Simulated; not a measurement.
# Charge state +1 of V_B in BP (F-43m), part 2 of 2

Wanted: the geometry of V_B at charge +1 in BP (F-43m), and the states that it brings. We take a cell of 54 host atoms with 1 B taken out.

Plane-wave PAW DFT, r2SCAN; relaxation and single points of a defect supercell at fixed charge in a uniform background.

So far: Starting point; Relaxing the atoms, r2SCAN.

### Step 3. Levels and charges at this geometry

Level of this step: plane-wave PAW DFT, r2SCAN; single point of a charged defect supercell on the structure relaxed with r2SCAN; PAW set soft_1.

This run also reports how far each state near the gap is spread.

File qp1.point/input.yaml:

```yaml
crystal:
  checkpoint: "../qp1.relax.run"
  host: checkpoint
total_charge: 1
basis:
  ecutwfc: 500
  xc_grid: 2
hamiltonian:
  xc: r2scan
  pseudopotentials: { kind: paw, paw: { folder: soft_1 } }
kpoints:
  mp_grid: { grid: [2, 2, 2], shift: [0.5, 0.5, 0.5] }
scf:
  occupations: { method: fixed }
  max_iter: 80
output:
  forces: true
  eigenvalues: true
  charged_corrections:
    epsilon: 9.31
    static_epsilon: 9.42
    defect_position: [0.666667, 0.333333, 0.666667]
  eigenstates: { localisation: true }
  populations: true
  band_densities: [{ bands: [v1, v1] }, { bands: [c1, c1] }]
  write_density: true
  write_potential: true
  volumetric_format: npy
  elf: true
checkpoint:
  read: "../qp1.relax.run"
  write: "../qp1.point.run"
  compress: false
  write_wavefunctions: false
  write_every: 100000
```

Run with:

```
$ dft run input.yaml --threads 8 --pin off --max-ram 15073MiB --backend cpu --events-out ev --progress --plain --runs-dir out
```

Numbers of over 12 decimals in the logs are rounded to 6 here.

The log of the run:

```text
[...]
crystal.checkpoint: the structure is that of <dir>, a `relax` run, at its step 6: its result, under r2scan at a charge of 1 e; 53 atoms read, 0 with a starting moment; crystal.structure_sha256 for this input is
[...]
Crystal: 53 atoms, lattice volume = 602.196 Å³
Basis set: ecut = 500 eV, 15353 PW (Γ), exchange–correlation on 144×144×144 points (8 copies of the dense FFT grid, shifted against one another)
Bands: 159, of which v1, the nominal top of the filled ones, is band 106 counted from 1 (105 counted from 0)
Symmetry: 1 space group operations
[...]
k-points: 4 of 8 (time reversal used)
[...]
Stability of the state it starts from, as read at its close in the unpolarized treatment: not read negative (Ritz values of 1 − χ₀K, real part plus size of imaginary part, from 1.0 to 1.7, by its mixing steps under no symmetry)
[...]
SCF iter   1: F=—  HF=-24599.235525 eV  |F-HF|=—  |Δ(HF+E_count)|=         —  Δρ=7.71e-7  dr2=3.80e-9  dr2_τ=7.17e-11  ethr=5.69e-12  ⟨swp⟩=3.0  Hψ=1489  notcnv=0
[...]
SCF iter   2: F=-24599.235525 eV  HF=-24599.235525 eV  |F-HF|=1.42e-9  |Δ(HF+E_count)|=   1.99e-9  Δρ=5.06e-7  dr2=1.58e-9  dr2_τ=2.16e-11  ethr=1.79e-12  ⟨swp⟩=9.0  Hψ=2910  notcnv=0
SCF 1 converged in 2 iterations: F = -24599.235525 eV  dr2 = 1.58e-9
[...]
SCF converged after 2 iterations
Free energy (F): -24599.235525 eV
[...]
Internal energy: -24599.235525 eV  (E = F + TS)
E sigma→0 (E₀):  -24599.235525 eV
Fermi energy:    9.719818 eV
[...]
--- Forces (eV/Å), atoms counted from 1 ---
  atom   1  B     -0.00153437     0.00044099    -0.00121895
  atom   2  P     -0.00191784     0.00512285     0.00064264
  [... 2 atoms left out ...]
  atom   5  B     -0.00288647     0.00334865    -0.00308196
  [... 3 atoms left out ...]
  atom   9  B     -0.00353327    -0.00419529     0.00328657
  [... 1 atom left out ...]
  atom  11  B     -0.00165240     0.00038818     0.00434174
  [... 10 atoms left out ...]
  atom  22  P     -0.00387133    -0.00479472    -0.00583099
  [... 1 atom left out ...]
  atom  24  P     -0.00173162    -0.00364786     0.00743858
  [... 3 atoms left out ...]
  atom  28  P      0.00223888    -0.00034301    -0.00197222
  [... 11 atoms left out ...]
  atom  40  P      0.00515690     0.00011539    -0.00130566
  [... 2 atoms left out ...]
  atom  43  B      0.00524149     0.00119409    -0.00285944
  [... 6 atoms left out ...]
  atom  50  B     -0.00305216    -0.00046693     0.00072153
  [... 1 atom left out ...]
  atom  52  B      0.00098792     0.00153338     0.00032165
  [... 1 atom left out ...]
  max |Σ_I F_I| component: 1.25e-3 eV/Å
--- Charged-cell corrections in eV (Makov–Payne, q = +1.000 e, ε = 9.310 of the electrons, 9.420 with the ions) ---
[...]
E_corr1          = +0.264504  (monopole, q²α_M/2εL)
  F Makov-Payne    = n/a  (the rows are of the electrons' constant alone; dft place-levels tells what screens the charge)
[...]
--- Band table (eV) ---
[...]
[... further k-points left out ...]
--- Löwdin populations: 53 sites ---
  site symbol       q [e]
     0      B      3.6630
     1      P      4.2293
  [... 2 atoms left out ...]
     4      B      3.6427
  [... 3 atoms left out ...]
     8      B      3.6429
  [... 1 atom left out ...]
    10      B      3.6472
  [... 10 atoms left out ...]
    21      P      4.4177
  [... 1 atom left out ...]
    23      P      4.4402
  [... 3 atoms left out ...]
    27      P      4.4409
  [... 11 atoms left out ...]
    39      P      4.4406
  [... 2 atoms left out ...]
    42      B      3.6472
  [... 6 atoms left out ...]
    49      B      3.6427
  [... 1 atom left out ...]
    51      B      3.6471
  [... 1 atom left out ...]
  spilling = 0.008575 (of n_electrons = 212.000000)
--- Band densities, each state counted as filled ---
  window                                       electrons  max residual (eV)  cut levels
  bands: [v1, v1]                               2.000000             1.3e-9           0
  bands: [c1, c1]                               2.000000             2.8e-5           1
```

Wall time 13 s (8 threads of Intel Xeon Platinum 8375C at 2.90GHz (Ice Lake), shared host); peak memory 2.6 GiB.

States next to the filling edge at the first k-point, on the run's own zero (eigenstates.tsv). The participation number counts the atoms that a state is spread over, of 53; bands count from 0.

| spin | band | energy (eV) | occupation | participation | largest share on | share |
| --- | --- | --- | --- | --- | --- | --- |
| both | 100 | 8.312 | 2.00 | 44.9 | P42 | 0.04 |
| both | 101 | 8.312 | 2.00 | 44.9 | P46 | 0.03 |
| both | 102 | 8.405 | 2.00 | 41.6 | P47 | 0.04 |
| both | 103 | 9.058 | 2.00 | 40.7 | P28 | 0.06 |
| both | 104 | 9.058 | 2.00 | 40.6 | P24 | 0.05 |
| both | 105 | 9.720 | 2.00 | 7.4 | P22 | 0.34 |
| both | 106 | 10.379 | 0.00 | 9.9 | P24 | 0.27 |
| both | 107 | 10.379 | 0.00 | 9.9 | P28 | 0.24 |
| both | 108 | 11.593 | 0.00 | 51.7 | P53 | 0.03 |
| both | 109 | 11.593 | 0.00 | 51.7 | P44 | 0.03 |
| both | 110 | 11.607 | 0.00 | 51.6 | P18 | 0.03 |

Under r2SCAN at the first k-point of a 2×2×2 shifted mesh, the highest filled state is spread over 7 of 53 atoms, and the lowest empty one, 0.66 eV above it, is spread over 10 of 53 atoms.

Löwdin populations of the atoms near the centre, and their excess over far atoms of the same element, which can also hold differences between inequivalent host sites (the log counts sites from 0):

| atom | distance from the centre (Å) | electrons | excess |
| --- | --- | --- | --- |
| P40 | 1.96 | 4.441 | 0.207 |
| P28 | 1.96 | 4.441 | 0.207 |
| P24 | 1.96 | 4.440 | 0.206 |
| P22 | 2.01 | 4.418 | 0.184 |
| B11 | 3.14 | 3.647 | -0.016 |
| B9 | 3.14 | 3.643 | -0.020 |
| B5 | 3.14 | 3.643 | -0.021 |
| B52 | 3.14 | 3.647 | -0.016 |

Smooth density of the highest filled band in the ac plane at fractional y = 0.333, through the centre, with atoms of B within 0.45 Å of it.

Ten steps, logarithmic in the rise over the least value, from '0' (0.000 Å⁻³) to '9' (0.068 Å⁻³), each cell a mean:
```
333312455455545667644323455
411222455433344555543322455
310122234311467876432222234
210012222111479998631122222
100001232101357999752112332
321112333211245788754211333
554333453443345556655532344
676555666565567654467765465
567666677566578976457897567
645676666446568998557999756
543466565434556899756899745
543234444323554688754678645
543112233212355556543355535
553210122101234566431122235
654211122210112456641001135
554322333222123444543112344
455443444322235567643322455
445565444322235677653322455
334566543221235666543222233
112456653210125666532112222
100245654211114676531000222
310023455433322467642000023
542002345555444456753101113
453112344566555555664212343
```
Columns run along a (9.5 Å), rows up along c (9.5 Å). Atoms in or near the plane, at fractional coordinates: B at (0.00, 0.00), B at (0.00, 0.33), B at (0.00, 0.67), B at (0.33, 0.00), B at (0.33, 0.33), B at (0.33, 0.67), B at (0.67, 0.00), B at (0.67, 0.33).

Smooth density of the lowest empty band in the ac plane at fractional y = 0.333, through the centre, with atoms of B within 0.45 Å of it.

Ten steps, logarithmic in the rise over the least value, from '_' (0.00 Å⁻³) to '@' (0.15 Å⁻³), each cell a mean:
```
......____..::::----==--------==++**++--....____..::::
....____....::::------------::--====++==::........::..
________..::::::::......--==++++++--::::::..____......
__________..::--::______::++**####**==::..________..__
____________::----..____::--++######++--::______......
::............::----....::----==++**++==--::__..::....
==--::::::--==----==--..--++++==------====--::..----::
==++++----++++**++==++::--**####++::..--++++==----++++
==++++++==++**##**==++==--**%%@@%%**::--++****++--++**
++==++++====******====++--==%%@@@@%%++--++**##**====++
==----====--==++++==::==++--++%%@@@@##++==++####++--==
==--::::----::--==--..--==++====##%%##++--==++**==::--
--::..__..::::..::..__..--==++==--==++==--::----------
::::..______......______..::==++==--::..........::----
::....__________....______..::--==++++--..______..--==
::::::::::............__..::--==========--::....::----
--======--::::::::........--++******++------::::::----
::--======--::::::..__....::==**####**==..::--::::::::
..::::--==--::::::..____..::--==****++==::..::::::::::
____..::--====----..____..::==========--::____........
________::--====--::______::--++++==--::..____________
__________::--====::..__....::==++++==::..____________
..________..::====::....::::----==**++==::________....
....______..::----::::::----====++======::..____......
```
Columns run along a (9.5 Å), rows up along c (9.5 Å). Atoms in or near the plane, at fractional coordinates: B at (0.00, 0.00), B at (0.00, 0.33), B at (0.00, 0.67), B at (0.33, 0.00), B at (0.33, 0.33), B at (0.33, 0.67), B at (0.67, 0.00), B at (0.67, 0.33).

Valence density in the ac plane at fractional y = 0.333, through the centre, with atoms of B within 0.45 Å of it. It is the smooth field of the valence electrons, not physical close to the nuclei.

Values in e/Å³, 13 rows by 16 columns, each cell a mean:
```
0.62 0.72 0.63 0.58 0.74 0.63 0.69 0.67 0.57 0.69 0.70 0.65 0.71 0.59 0.62 0.75
0.35 0.31 0.48 0.59 0.62 0.42 0.29 0.42 0.59 0.62 0.51 0.31 0.35 0.54 0.60 0.58
0.28 0.10 0.15 0.44 0.70 0.40 0.13 0.10 0.22 0.36 0.30 0.14 0.09 0.21 0.57 0.65
0.54 0.24 0.15 0.29 0.66 0.62 0.33 0.15 0.10 0.11 0.12 0.10 0.10 0.17 0.42 0.70
0.59 0.65 0.49 0.49 0.68 0.57 0.71 0.56 0.40 0.23 0.11 0.10 0.22 0.41 0.58 0.71
0.47 0.46 0.59 0.60 0.64 0.50 0.45 0.58 0.63 0.54 0.26 0.10 0.21 0.51 0.64 0.64
0.26 0.13 0.22 0.52 0.66 0.35 0.14 0.18 0.42 0.68 0.46 0.14 0.09 0.29 0.63 0.59
0.46 0.16 0.11 0.31 0.70 0.59 0.22 0.11 0.22 0.59 0.69 0.32 0.12 0.15 0.44 0.73
0.57 0.53 0.35 0.41 0.67 0.54 0.62 0.40 0.35 0.57 0.59 0.61 0.47 0.34 0.50 0.65
0.57 0.59 0.64 0.61 0.71 0.62 0.60 0.67 0.62 0.66 0.64 0.57 0.66 0.65 0.63 0.71
0.28 0.18 0.33 0.57 0.61 0.36 0.19 0.26 0.50 0.63 0.46 0.21 0.21 0.42 0.61 0.56
0.35 0.11 0.11 0.34 0.66 0.47 0.16 0.09 0.24 0.60 0.59 0.23 0.09 0.16 0.49 0.71
0.56 0.39 0.23 0.33 0.62 0.57 0.48 0.26 0.27 0.55 0.61 0.54 0.30 0.23 0.43 0.66
```
Columns run along a (9.5 Å), rows up along c (9.5 Å). Atoms in or near the plane, at fractional coordinates: B at (0.00, 0.00), B at (0.00, 0.33), B at (0.00, 0.67), B at (0.33, 0.00), B at (0.33, 0.33), B at (0.33, 0.67), B at (0.67, 0.00), B at (0.67, 0.33).

From the caveats of place-levels on the r2SCAN run of this state at a 2×2×2 shifted mesh, each cut to its opening words:

- charge +1: it parts from the run at its places by a charge that spreads by about 1.4 Å along one vector (1.3 Å or more is wide), by its potential at epsilon 9.31, taken [...]
- charge +1: its alignment with the host at atomic sites is doubtful: the mean over the far sites moves by -0.1999 eV from their farther parts to their nearer, more than [...]

### Step 4. Summary of results

```yaml
charge: +1
total_moment: none, the run has no spin polarisation
energy_gained_in_the_first_finished_relaxation_of_this_state_as_set_up: 1.70 eV, from the randomly displaced start
largest_displacement_from_the_ideal_sites: 0.07 Å
atoms_nearest_to_the_centre: P 1.96, P 1.96, P 1.96, P 2.01, B 3.14, B 3.14, B 3.14, B 3.14, B 3.14, B 3.14, B 3.14, B 3.14, B 3.14, B 3.15 Å
highest_filled_state_at_the_first_k_point: spread over 7 of 53 atoms
lowest_empty_state_at_the_first_k_point: 0.66 eV above it, spread over 10 of 53 atoms
```

**Reading.** At charge +1 the cell relaxes by 1.70 eV from its start (a figure that depends in part on that start) in its first finished relaxation; after the last one (r2SCAN) atoms stand up to 0.07 Å from the ideal sites; at the first k-point the highest filled state is spread over 7 of 53 atoms and the lowest empty one lies 0.66 eV above it. place-levels (r2SCAN) holds charge +1 at 0 μB (lowest) and 2 μB (0.50 eV over the lowest), and puts (+1/0) at 0.21 eV above the valence top, with a gap of 1.34 eV. The energy fell by 1.699 eV from the randomly displaced start; against the sites as typed, P22 ends farthest off, by 0.07 Å, once the mean shift is taken out. Against a neutral run at the same places, place-levels reads the difference in charge as wide (1.36 Å where it is widest against the cell, wide from 1.34 Å); the carrier so read can be that of either run. What this leaves open: r2SCAN makes the gap too small and tends to spread out bound carriers.

[Logs are printed without paths, hosts, clocks, repeated set-up lines and the standing remarks that a program may print on its own settings, such as how far it seeks lower states.]

[Hosts, paths, dates, database ids (printed as entryN), source tags and the programs' standing remarks are cut or masked in the printed files.]

[A defect's name tells the site on which it was built; relaxed atoms can leave that site.]

[For some hosts the program warned that the k-mesh of the response run may be too coarse for force constants and the static dielectric constant; such warnings are not shown here.]
